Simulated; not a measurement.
# AlN (P6_3mc): Si_Al, q = 0

Wanted: the geometry of Si_Al at charge 0 in AlN (P6_3mc), and the states that it brings. We take a cell of 72 host atoms with 1 Al taken out and 1 Si put in.

Method: plane-wave PAW DFT, r2SCAN; relaxation and single points of a defect supercell.

## Step 1: The structure

The cell holds 72 atoms: 35 Al, 36 N and 1 Si. Cell: a = 9.320 Å, b = 9.320 Å, c = 9.956 Å, α = 90.0°, β = 90.0°, γ = 120.0°. It derives from AlN (space group P6_3mc). Nearest the centre at fractional (0.444, 0.556, 0.500): Si34 at 0.00 Å, N11 at 1.89 Å, N43 at 1.89 Å, N35 at 1.89 Å, N40 at 1.90 Å, Al9 at 3.07 Å, Al13 at 3.07 Å, Al41 at 3.07 Å.

Structure file:

```xyz
72
Lattice="9.3196 0.0000 0.0000 -4.6598 8.0710 0.0000 0.0000 0.0000 9.9565" Properties=species:S:1:pos:R:3 pbc="T T T"
Al    1.5533    0.8968    2.4852
Al    0.0000    1.7936    4.9743
N     1.5533    0.8968    4.3848
N     0.0000    1.7936    1.8957
Al    1.5533    0.8968    7.4634
Al    0.0000    1.7936    9.9525
N     1.5533    0.8968    9.3631
N     0.0000    1.7936    6.8739
Al    0.0000    3.5871    2.4852
Al   -1.5533    4.4839    4.9743
N     0.0000    3.5871    4.3848
N    -1.5533    4.4839    1.8957
Al    0.0000    3.5871    7.4634
Al   -1.5533    4.4839    9.9525
N     0.0000    3.5871    9.3631
N    -1.5533    4.4839    6.8739
Al   -1.5533    6.2774    2.4852
Al   -3.1065    7.1742    4.9743
N    -1.5533    6.2774    4.3848
N    -3.1065    7.1742    1.8957
Al   -1.5533    6.2774    7.4634
Al   -3.1065    7.1742    9.9525
N    -1.5533    6.2774    9.3631
N    -3.1065    7.1742    6.8739
Al    4.6598    0.8968    2.4852
Al    3.1065    1.7936    4.9743
N     4.6598    0.8968    4.3848
N     3.1065    1.7936    1.8957
Al    4.6598    0.8968    7.4634
Al    3.1065    1.7936    9.9525
N     4.6598    0.8968    9.3631
N     3.1065    1.7936    6.8739
Al    3.1065    3.5871    2.4852
Si    1.5533    4.4839    4.9743
N     3.1065    3.5871    4.3848
N     1.5533    4.4839    1.8957
Al    3.1065    3.5871    7.4634
Al    1.5533    4.4839    9.9525
N     3.1065    3.5871    9.3631
N     1.5533    4.4839    6.8739
Al    1.5533    6.2774    2.4852
Al    0.0000    7.1742    4.9743
N     1.5533    6.2774    4.3848
N     0.0000    7.1742    1.8957
Al    1.5533    6.2774    7.4634
Al    0.0000    7.1742    9.9525
N     1.5533    6.2774    9.3631
N     0.0000    7.1742    6.8739
Al    7.7663    0.8968    2.4852
Al    6.2130    1.7936    4.9743
N     7.7663    0.8968    4.3848
N     6.2130    1.7936    1.8957
Al    7.7663    0.8968    7.4634
Al    6.2130    1.7936    9.9525
N     7.7663    0.8968    9.3631
N     6.2130    1.7936    6.8739
Al    6.2130    3.5871    2.4852
Al    4.6598    4.4839    4.9743
N     6.2130    3.5871    4.3848
N     4.6598    4.4839    1.8957
Al    6.2130    3.5871    7.4634
Al    4.6598    4.4839    9.9525
N     6.2130    3.5871    9.3631
N     4.6598    4.4839    6.8739
Al    4.6598    6.2774    2.4852
Al    3.1065    7.1742    4.9743
N     4.6598    6.2774    4.3848
N     3.1065    7.1742    1.8957
Al    4.6598    6.2774    7.4634
Al    3.1065    7.1742    9.9525
N     4.6598    6.2774    9.3631
N     3.1065    7.1742    6.8739
```

The host's dielectric constants go in as inputs: (4.49, 4.49, 4.72) for the electrons alone, (8.15, 8.15, 9.65) with the ions, computed on the host (DFPT, PBEsol, on the r2SCAN cell), and a cell off the functional's own equilibrium shifts the ionic part.

The cell's shortest repeat is 9.3 Å.

Spin is on, and the cell's moment is fixed at 1 μB.

## Step 2: Relaxing the atoms, r2SCAN

Random displacements of about 0.05 Å break the site symmetry at the start, so that the relaxation can reach a distorted minimum if there is one. Forces are taken at one point at (¼, ¼, ¼). The electron count is odd, so at least one spin is unpaired; this run locks the moment at 1 μB.

q0_M1.relax/input.yaml

```yaml
crystal:
  lattice:
    - [9.31956554, 9.0e-08, 0.0]
    - [-4.65978284, 8.07098046, 0.0]
    - [0.0, 0.0, 9.95647772]
  atoms:
    - { symbol: Al, position: [0.22222222, 0.11111111, 0.24960167] }
    - { symbol: Al, position: [0.11111111, 0.22222222, 0.49960167] }
    - { symbol: "N", position: [0.22222222, 0.11111111, 0.44039833] }
    - { symbol: "N", position: [0.11111111, 0.22222222, 0.19039833] }
    - { symbol: Al, position: [0.22222222, 0.11111111, 0.74960167] }
    - { symbol: Al, position: [0.11111111, 0.22222222, 0.99960167] }
    - { symbol: "N", position: [0.22222222, 0.11111111, 0.94039833] }
    - { symbol: "N", position: [0.11111111, 0.22222222, 0.69039833] }
    - { symbol: Al, position: [0.22222222, 0.44444444, 0.24960167] }
    - { symbol: Al, position: [0.11111111, 0.55555556, 0.49960167] }
    - { symbol: "N", position: [0.22222222, 0.44444444, 0.44039833] }
    - { symbol: "N", position: [0.11111111, 0.55555556, 0.19039833] }
    - { symbol: Al, position: [0.22222222, 0.44444444, 0.74960167] }
    - { symbol: Al, position: [0.11111111, 0.55555556, 0.99960167] }
    - { symbol: "N", position: [0.22222222, 0.44444444, 0.94039833] }
    - { symbol: "N", position: [0.11111111, 0.55555556, 0.69039833] }
    - { symbol: Al, position: [0.22222222, 0.77777778, 0.24960167] }
    - { symbol: Al, position: [0.11111111, 0.88888889, 0.49960167] }
    - { symbol: "N", position: [0.22222222, 0.77777778, 0.44039833] }
    - { symbol: "N", position: [0.11111111, 0.88888889, 0.19039833] }
    - { symbol: Al, position: [0.22222222, 0.77777778, 0.74960167] }
    - { symbol: Al, position: [0.11111111, 0.88888889, 0.99960167] }
    - { symbol: "N", position: [0.22222222, 0.77777778, 0.94039833] }
    - { symbol: "N", position: [0.11111111, 0.88888889, 0.69039833] }
    - { symbol: Al, position: [0.55555556, 0.11111111, 0.24960167] }
    - { symbol: Al, position: [0.44444444, 0.22222222, 0.49960167] }
    - { symbol: "N", position: [0.55555556, 0.11111111, 0.44039833] }
    - { symbol: "N", position: [0.44444444, 0.22222222, 0.19039833] }
    - { symbol: Al, position: [0.55555556, 0.11111111, 0.74960167] }
    - { symbol: Al, position: [0.44444444, 0.22222222, 0.99960167] }
    - { symbol: "N", position: [0.55555556, 0.11111111, 0.94039833] }
    - { symbol: "N", position: [0.44444444, 0.22222222, 0.69039833] }
    - { symbol: Al, position: [0.55555556, 0.44444444, 0.24960167] }
    - { symbol: Si, position: [0.44444444, 0.55555556, 0.49960167] }
    - { symbol: "N", position: [0.55555556, 0.44444444, 0.44039833] }
    - { symbol: "N", position: [0.44444444, 0.55555556, 0.19039833] }
    - { symbol: Al, position: [0.55555556, 0.44444444, 0.74960167] }
    - { symbol: Al, position: [0.44444444, 0.55555556, 0.99960167] }
    - { symbol: "N", position: [0.55555556, 0.44444444, 0.94039833] }
    - { symbol: "N", position: [0.44444444, 0.55555556, 0.69039833] }
    - { symbol: Al, position: [0.55555556, 0.77777778, 0.24960167] }
    - { symbol: Al, position: [0.44444444, 0.88888889, 0.49960167] }
    - { symbol: "N", position: [0.55555556, 0.77777778, 0.44039833] }
    - { symbol: "N", position: [0.44444444, 0.88888889, 0.19039833] }
    - { symbol: Al, position: [0.55555556, 0.77777778, 0.74960167] }
    - { symbol: Al, position: [0.44444444, 0.88888889, 0.99960167] }
    - { symbol: "N", position: [0.55555556, 0.77777778, 0.94039833] }
    - { symbol: "N", position: [0.44444444, 0.88888889, 0.69039833] }
    - { symbol: Al, position: [0.88888889, 0.11111111, 0.24960167] }
    - { symbol: Al, position: [0.77777778, 0.22222222, 0.49960167] }
    - { symbol: "N", position: [0.88888889, 0.11111111, 0.44039833] }
    - { symbol: "N", position: [0.77777778, 0.22222222, 0.19039833] }
    - { symbol: Al, position: [0.88888889, 0.11111111, 0.74960167] }
    - { symbol: Al, position: [0.77777778, 0.22222222, 0.99960167] }
    - { symbol: "N", position: [0.88888889, 0.11111111, 0.94039833] }
    - { symbol: "N", position: [0.77777778, 0.22222222, 0.69039833] }
    - { symbol: Al, position: [0.88888889, 0.44444444, 0.24960167] }
    - { symbol: Al, position: [0.77777778, 0.55555556, 0.49960167] }
    - { symbol: "N", position: [0.88888889, 0.44444444, 0.44039833] }
    - { symbol: "N", position: [0.77777778, 0.55555556, 0.19039833] }
    - { symbol: Al, position: [0.88888889, 0.44444444, 0.74960167] }
    - { symbol: Al, position: [0.77777778, 0.55555556, 0.99960167] }
    - { symbol: "N", position: [0.88888889, 0.44444444, 0.94039833] }
    - { symbol: "N", position: [0.77777778, 0.55555556, 0.69039833] }
    - { symbol: Al, position: [0.88888889, 0.77777778, 0.24960167] }
    - { symbol: Al, position: [0.77777778, 0.88888889, 0.49960167] }
    - { symbol: "N", position: [0.88888889, 0.77777778, 0.44039833] }
    - { symbol: "N", position: [0.77777778, 0.88888889, 0.19039833] }
    - { symbol: Al, position: [0.88888889, 0.77777778, 0.74960167] }
    - { symbol: Al, position: [0.77777778, 0.88888889, 0.99960167] }
    - { symbol: "N", position: [0.88888889, 0.77777778, 0.94039833] }
    - { symbol: "N", position: [0.77777778, 0.88888889, 0.69039833] }
  host:
    repeats: [3, 3, 2]
    atoms:
      - { symbol: Al, position: [0.66666667, 0.33333333, 0.49920333] }
      - { symbol: Al, position: [0.33333333, 0.66666667, 0.99920333] }
      - { symbol: "N", position: [0.66666667, 0.33333333, 0.88079667] }
      - { symbol: "N", position: [0.33333333, 0.66666667, 0.38079667] }
basis:
  ecutwfc: 500
  xc_grid: 2
hamiltonian:
  xc: r2scan
  pseudopotentials: { kind: paw, paw: { folder: soft_1 } }
kpoints:
  mp_grid: { grid: [1, 1, 1], shift: [0.25, 0.25, 0.25] }
magnetization:
  spin_polarized: true
  initial_magnetization: 1
  spin_locking: { lock_magnetization: hard }
scf:
  occupations: { method: fixed }
  max_iter: 60
output:
  forces: true
  charged_corrections:
    epsilon: [4.49, 4.49, 4.72]
    static_epsilon: [8.15, 8.15, 9.65]
    defect_position: [0.444444, 0.555556, 0.499602]
relax:
  f_tol: 0.02
  max_steps: 80
  random_displacement: { amplitude: 0.05, seed: 8630 }
checkpoint:
  write: "../q0_M1.relax.run"
  compress: false
  write_wavefunctions: true
  write_every: 100000
```

The run is started by

```console
> dft run input.yaml --threads 4 --pin off --max-ram 7536MiB --backend cpu --events-out ev --progress --plain --runs-dir out
```

Numbers of over 12 decimals in the logs are rounded to 6 here.

The log of the run:

```text
[... repeated set-up lines and file paths are left out, and long positions are rounded to six places ...]
Warning: This run holds its total moment fixed (magnetization.spin_locking.lock_magnetization: hard) and mixes its density by anderson or broyden (scf.mixing.algorithm, typed or taken by auto). [...]
Engine: dft, aarch64-unknown-linux-gnu
Pseudopotentials: kind: paw
Pseudopotential: Al, paw, valence charge 3, recommended cutoff 500 eV (meta_gga), soft_1/Al.paw
Pseudopotential: N, paw, valence charge 5, recommended cutoff 500 eV (meta_gga), soft_1/N.paw
Pseudopotential: Si, paw, valence charge 4, recommended cutoff 500 eV (meta_gga), soft_1/Si.paw
Functional definition: r2SCAN
  parameter k0 = 0.174
  parameter k1 = 0.065
  parameter a1 = 4.9479
  exchange = r2scan_x(k0 = k0, k1 = k1, a1 = a1)
  correlation = r2scan_c
Crystal: 72 atoms, lattice volume = 748.907 Å³
Basis set: ecut = 500 eV, 18913 PW (Γ), exchange–correlation on 144×144×150 points (8 copies of the dense FFT grid, shifted against one another)
Bands: 217, of which v1, the nominal top of the filled ones, is band 145 counted from 1 (144 counted from 0)
Symmetry: 1 space group operations
k-points: 1
Non-local potential: Al, projectors of the file, l = 0: 2, l = 1: 2, l = 2: 1
Non-local potential: N, projectors of the file, l = 0: 2, l = 1: 2, l = 2: 1
Non-local potential: Si, projectors of the file, l = 0: 2, l = 1: 2, l = 2: 1
PAW form: soft (Blöchl's): semilocal exchange-correlation on the pseudo side does not see the compensation charge
PAW frozen core: Al, regenerated for the run's functional (the file was generated under x = pbe(κ = 0.804, μ = 0.219515), c = pbe(β = 0.066725))
PAW frozen core: N, regenerated for the run's functional (the file was generated under x = pbe(κ = 0.804, μ = 0.219515), c = pbe(β = 0.066725))
PAW frozen core: Si, regenerated for the run's functional (the file was generated under x = pbe(κ = 0.804, μ = 0.219515), c = pbe(β = 0.066725))
PAW one-centre angular grid: Al, 302 points (default); XC on 160 Gauss nodes
PAW one-centre angular grid: N, 302 points (default); XC on 160 Gauss nodes
PAW one-centre angular grid: Si, 302 points (default); XC on 160 Gauss nodes
Initial density: superposition of atomic densities (chi_scale 0.1, normalization cell, long waves kept (reshape's long-wave potential 0.02 eV rms))
Starting moments: Σ|m| = 1 μB on 72 of 72 sites
Initial wavefunctions: pseudopotential atomic-orbital guess
Functional: x = r2scan, c = r2scan; τ floored in thin density (d = 2e-4 eV/Å³)
SCF iter   1: F=—  HF=-33556.028770 eV  |F-HF|=—  |Δ(HF+E_count)|=         —  Δρ=6.75e-2 (↑6.75e-2 ↓6.75e-2)  dr2=1.69e2  dr2_τ=4.87e0  dr2_m=3.69e-3  M=1.000 μB ∫|m|=1.001 μB  β_m=1.20  ethr=3.10e-3  ⟨swp⟩=4.0  Hψ=1416  notcnv=0  defer=134
preconditioner: auto → Resta (q_TF=auto, 2.328 Å⁻¹)  ε∞=3.3  [insulator: Δε(μ)=0.616 eV  Ē_g=15.260 eV  n_scr=156 (ndim 8)  ℏωp=23.1 eV  f_vac=0.000  ε∞_Penn≈3.3]
spin=Collinear: Resta preconditioning applied to the charge; magnetization (m = ρ↑ − ρ↓) channel mixes plain (no charge-response kernel on spin).
SCF iter   2: F=—  HF=-33522.117499 eV  |F-HF|=—  |Δ(HF+E_count)|=    3.39e1  Δρ=3.47e-2 (↑3.47e-2 ↓3.47e-2)  dr2=4.48e1  dr2_τ=3.83e-1  dr2_m=5.03e-3  M=1.000 μB ∫|m|=1.062 μB  β_m=1.20  ethr=3.10e-3  ⟨swp⟩=3.0  Hψ=759  notcnv=0  defer=137  κ⁻¹=1.0e0(r=1)
SCF iter   3: F=—  HF=-33517.898565 eV  |F-HF|=—  |Δ(HF+E_count)|=    4.22e0  Δρ=1.79e-2 (↑1.79e-2 ↓1.75e-2)  dr2=5.80e0  dr2_τ=6.08e-2  dr2_m=1.25e-2  M=1.000 μB ∫|m|=1.132 μB  β_m=1.20  ethr=3.10e-3  ⟨swp⟩=2.5  Hψ=750  notcnv=0  defer=140  κ⁻¹=5.9e-2(r=2)
SCF iter   4: F=—  HF=-33518.585426 eV  |F-HF|=—  |Δ(HF+E_count)|=   6.87e-1  Δρ=1.22e-2 (↑1.22e-2 ↓1.20e-2)  dr2=2.42e0  dr2_τ=3.10e-2  dr2_m=4.15e-3  M=1.000 μB ∫|m|=1.145 μB  β_m=1.20  ethr=2.01e-3  ⟨swp⟩=2.5  Hψ=492  notcnv=0  defer=140  κ⁻¹=6.0e-3(r=3)
SCF iter   5: F=—  HF=-33518.487615 eV  |F-HF|=—  |Δ(HF+E_count)|=   9.78e-2  Δρ=2.66e-3 (↑1.95e-3 ↓2.66e-3)  dr2=7.62e-2  dr2_τ=1.53e-1  dr2_m=1.62e-2  M=1.000 μB ∫|m|=1.190 μB  β_m=1.20  ethr=8.36e-4  ⟨swp⟩=2.5  Hψ=675  notcnv=0  defer=141  κ⁻¹=1.1e-3(r=4)
SCF iter   6: F=—  HF=-33518.747686 eV  |F-HF|=—  |Δ(HF+E_count)|=   2.60e-1  Δρ=1.24e-3 (↑1.20e-3 ↓1.24e-3)  dr2=3.63e-2  dr2_τ=4.20e-4  dr2_m=1.91e-3  M=1.000 μB ∫|m|=1.119 μB  β_m=1.20  ethr=2.64e-5  ⟨swp⟩=4.0  Hψ=816  notcnv=0  defer=141  κ⁻¹=8.2e-4(r=5)
SCF iter   7: F=—  HF=-33518.754719 eV  |F-HF|=—  |Δ(HF+E_count)|=   7.03e-3  Δρ=7.67e-4 (↑7.67e-4 ↓7.63e-4)  dr2=1.78e-2  dr2_τ=1.75e-4  dr2_m=1.98e-4  M=1.000 μB ∫|m|=1.114 μB  β_m=1.20  ethr=1.26e-5  ⟨swp⟩=3.0  Hψ=671  notcnv=0  defer=141  κ⁻¹=7.4e-5(r=6)
SCF iter   8: F=—  HF=-33518.755408 eV  |F-HF|=—  |Δ(HF+E_count)|=   6.89e-4  Δρ=3.70e-4 (↑3.70e-4 ↓3.68e-4)  dr2=2.22e-3  dr2_τ=4.43e-5  dr2_m=3.76e-5  M=1.000 μB ∫|m|=1.120 μB  β_m=1.20  ethr=6.17e-6  ⟨swp⟩=3.0  Hψ=597  notcnv=0  defer=141  κ⁻¹=1.2e-5(r=7)
SCF iter   9: F=—  HF=-33518.755339 eV  |F-HF|=—  |Δ(HF+E_count)|=   6.88e-5  Δρ=2.27e-4 (↑2.27e-4 ↓2.21e-4)  dr2=8.61e-4  dr2_τ=1.25e-5  dr2_m=6.47e-6  M=1.000 μB ∫|m|=1.115 μB  β_m=1.20  ethr=7.68e-7  ⟨swp⟩=2.0  Hψ=727  notcnv=0  defer=141  κ⁻¹=4.1e-6(r=8)
[...]
relax step   4: F+E_penalty+E_count = -33521.47362876 eV  Δ(F+E_penalty+E_count) = -9.107e-2 eV  max|allowed force component| = 3.559e-1 eV/Å  Δτ_max = 0.0695 Å  (6 SCF iters, dr2 threshold 1.00e-4 eV, accepted)
relax step   5: F+E_penalty+E_count = -33521.49068695 eV  Δ(F+E_penalty+E_count) = -1.706e-2 eV  max|allowed force component| = 1.501e-1 eV/Å  Δτ_max = 0.0153 Å  (6 SCF iters, dr2 threshold 2.82e-5 eV, accepted)
relax step   6: F+E_penalty+E_count = -33521.48222334 eV  Δ(F+E_penalty+E_count) = +8.464e-3 eV  max|allowed force component| = 2.387e-1 eV/Å  Δτ_max = 0.0197 Å  (7 SCF iters, dr2 threshold 4.00e-6 eV, rejected (line search))
relax step   7: F+E_penalty+E_count = -33521.49396904 eV  Δ(F+E_penalty+E_count) = -3.282e-3 eV  max|allowed force component| = 3.707e-2 eV/Å  Δτ_max = 0.0097 Å  (8 SCF iters, accepted)
[...]
relax step   8: F+E_penalty+E_count = -33521.49411938 eV  Δ(F+E_penalty+E_count) = -1.503e-4 eV  max|allowed force component| = 6.997e-3 eV/Å  Δτ_max = 0.0022 Å  (7 SCF iters, accepted)
NSCF: frozen V_eff on 1 k-points
the band table was solved once a step of the walk had ended and its energy, with any forces and stress, was formed, with the checks that follow a solve (2392 applications of the Hamiltonian). They found nothing against the state; [...]
iter 1 solved again at ethr=1.18e-12 eV; its pass at ethr=3.10e-3 eV (dr2=3.42e-9 eV) is discarded
SCF iter   1: F=—  HF=-33521.494119 eV  |F-HF|=—  |Δ(HF+E_count)|=         —  Δρ=4.27e-7 (↑3.96e-7 ↓4.27e-7)  dr2=3.43e-9  dr2_τ=4.08e-11  dr2_m=7.98e-11  M=1.000 μB ∫|m|=1.096 μB  β_m=1.20  ethr=1.18e-12  ⟨swp⟩=3.0  Hψ=1498  notcnv=0
SCF iter   2: F=-33521.494119 eV  HF=-33521.494119 eV  |F-HF|=1.22e-9  |Δ(HF+E_count)|=   1.37e-9  Δρ=3.00e-7 (↑2.95e-7 ↓3.00e-7)  dr2=1.80e-9  dr2_τ=1.69e-11  dr2_m=5.84e-12  M=1.000 μB ∫|m|=1.096 μB  ethr=1.18e-12  ⟨swp⟩=2.5  Hψ=687  notcnv=0
SCF 9 converged in 2 iterations: F = -33521.494119 eV  dr2 = 1.80e-9
NSCF: frozen V_eff on 1 k-points
the band table was solved once a step of the walk had ended and its energy, with any forces and stress, was formed, with the checks that follow a solve (1596 applications of the Hamiltonian). They found nothing against the state; [...]
SCF converged after 2 iterations
Stability not checked: this state was not tested for a lower state beside it, because the mixer in use, unlike msr1, does not test its closes by its own steps (another_mixer; see scf.mixing.algorithm and scf.lower_state_search)
Magnetization: 1.0000 μB (145.0000 up, 144.0000 down)
Absolute magnetization: 1.1003 μB (∫|ρ↑−ρ↓|, with the PAW one-centre terms)
Spin contamination: 0.0033 ħ² per cell (⟨S²⟩ above its minimum at these occupations)
Per-site moments (μB) at R_I (Å): [(0.000708829, 0.772078), (0.00931413, 0.776836), (0.030632, 0.767340), [... 69 left out ...]
Free energy (F): -33521.494119 eV
Harris-Foulkes:  -33521.494119 eV  (|F-HF|=1.22e-9)
Internal energy: -33521.494119 eV  (E = F + TS)
E sigma→0 (E₀):  -33521.494119 eV
Fermi energy:    11.192639 (↑ 11.192639, ↓ 6.709777) eV
--- Per-component energies (eV) ---
  E_band       = 415.777597
  E_kinetic    = 5696.324432
  E_local      = -7593.981573  (includes V_loc(G=0)·N_el)
  E_nonlocal   = 1579.611275
  E_hartree    = 2826.609557
  E_xc         = -3484.120144
  E_vxc        = -4264.004961  (∫ρ·V_xc dr)
  E_paw        = -21821.520833  (= ΣΔE_a)
  E_vpaw       = -882.853119  (= ΣTr[D̂ρ^β])
  E_aug_tail   = 0.000457  (compensation charges beyond the density's cutoff)
  E_vtau       = 227.461911  (kinetic-family band-sum trace: ∫τ·v_τ [+ j·A + Jᵃ·Aᵃ] dr)
  E_ewald      = -10721.172741
  E_core_change = -3.244549  (= ΣΔE_core)
  E_smearing   = -0.000000  (= −TS)
  E_closure    = -0.000000  (closes the sum)
  Σ components = -33521.494119   (vs F -33521.494119, Δ=0.00e0)
--- Forces (eV/Å), atoms counted from 1 ---
  atom   1  Al    -0.00068682     0.00291901    -0.00102558
  atom   2  Al    -0.00434776    -0.00000689    -0.00393483
  [... 6 atoms left out ...]
  atom   9  Al     0.00314278    -0.00152795    -0.00216470
  [... 1 atom left out ...]
  atom  11  N      0.00109403     0.00105338     0.00140520
  [... 1 atom left out ...]
  atom  13  Al    -0.00171495     0.00160213     0.00172161
  [... 20 atoms left out ...]
  atom  34  Si    -0.00073702    -0.00584096     0.00187017
  atom  35  N     -0.00105920     0.00001002    -0.00139204
  [... 1 atom left out ...]
  atom  37  Al     0.00053984     0.00038812     0.00241677
  [... 2 atoms left out ...]
  atom  40  N      0.00002524     0.00190718     0.00019629
  atom  41  Al     0.00221050    -0.00480848     0.00449772
  [... 1 atom left out ...]
  atom  43  N      0.00011504     0.00690364    -0.00397627
  [... 1 atom left out ...]
  atom  45  Al    -0.00029982     0.00087449    -0.00205443
  [... 27 atoms left out ...]
  max |Σ_I F_I| component: 1.88e-2 eV/Å
--- Band table (eV) ---
  k-point 0 ↑: bands = ["-9.0351", "-8.5824", "-8.4103", "-8.3318", [... 209 left out ...] "17.7846", "17.8061", "17.8452", "18.0832"]
  k-point 0 ↓: bands = ["-8.9534", "-8.5584", "-8.3964", "-8.3178", [... 209 left out ...] "17.8050", "17.8239", "17.8756", "18.1770"]
--- Relaxed structure (8 steps of the walk, 7 accepted, 0 SCFs on fresh bases) ---
  F+E_penalty+E_count = -33521.49411938 eV   max|allowed force component| = 6.997e-3 eV/Å
  atoms:
    - { symbol: Al, position: [0.222547, 0.110885, 0.247116] }
    - { symbol: Al, position: [0.125057, 0.228985, 0.502474] }
    [... 6 atoms left out ...]
    - { symbol: Al, position: [0.223087, 0.446703, 0.245207] }
    [... 1 atom left out ...]
    - { symbol: N, position: [0.228210, 0.454985, 0.435814] }
    [... 1 atom left out ...]
    - { symbol: Al, position: [0.221727, 0.443899, 0.749180] }
    [... 20 atoms left out ...]
    - { symbol: Si, position: [0.432476, 0.530754, 0.505737] }
    - { symbol: N, position: [0.560698, 0.454834, 0.435587] }
    [... 1 atom left out ...]
    - { symbol: Al, position: [0.556260, 0.443877, 0.749108] }
    [... 2 atoms left out ...]
    - { symbol: N, position: [0.446900, 0.559088, 0.686199] }
    - { symbol: Al, position: [0.553915, 0.773756, 0.252304] }
    [... 1 atom left out ...]
    - { symbol: N, position: [0.545692, 0.758214, 0.446020] }
    [... 1 atom left out ...]
    - { symbol: Al, position: [0.557909, 0.781535, 0.748808] }
    [... 27 atoms left out ...]
```

The job ended after 4.3 min (4 threads of Arm Neoverse V1, shared host; peak memory 2.7 GiB; 17 min of CPU time).

(Continued in part 2 of 2.)

[Logs are printed without paths, hosts, clocks, repeated set-up lines and the standing remarks that a program may print on its own settings, such as how far it seeks lower states.]

[Hosts, paths, dates, database ids (printed as entryN), source tags and the programs' standing remarks are cut or masked in the printed files.]

[A defect's name tells the site on which it was built; relaxed atoms can leave that site.]

[For some hosts the program warned that the k-mesh of the response run may be too coarse for force constants and the static dielectric constant; such warnings are not shown here.]
